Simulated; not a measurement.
```
! title: CaSe (Fm-3m): thermal expansion from first principles
! method: DFT LDA, scalar-relativistic, plane waves, PAW
! program: unnamed code
! settings of one run: cutoff 487.2 eV, 4×4×4 k-mesh, fixed occupations, highest temperature 800 K, menu sort converge, 4×4×4 q-mesh
! cost: 8 runs, 13 min in all on 4 threads of Arm Neoverse V1, shared host (the runs of this entry)
! notes: The database entry behind the starting cell differs from later determinations by our own check (0.1 to 0.3 % short, probably kX units). The program’s warnings: thermal expansion settings.
! settings of these figures: LDA, 487.2 eV, k 4×4×4, q 4×4×4
! volume expansion coefficient at 298 K: 43.45 1e-6/K
! C_P at 298 K: 24.21 J/mol-atom/K
! entropy at 298 K: 34.84 J/mol-atom/K
! isothermal bulk modulus at 298 K: 53.83 GPa
! Grüneisen parameter at 298 K: 1.464
! volume at 298 K: 24.69 Å³/atom
! principal linear expansion coefficients at 298 K: 14.48, 14.48, 14.48 1e-6/K
CELL_PARAMETERS angstrom
0.00000 2.89565 2.89565
2.89565 0.00000 2.89565
2.89565 2.89565 0.00000
ATOMIC_POSITIONS crystal
Ca 0.00000 0.00000 0.00000
Se 0.50000 0.50000 0.50000
```

[Logs are printed without paths, hosts, clocks, repeated set-up lines and the standing remarks that a program may print on its own settings, such as how far it seeks lower states.]

[Hosts, paths, dates, database ids (printed as entryN), source tags and the programs' standing remarks are cut or masked in the printed files.]

[A step with changed settings may run another functional than the one named; its input shows which.]
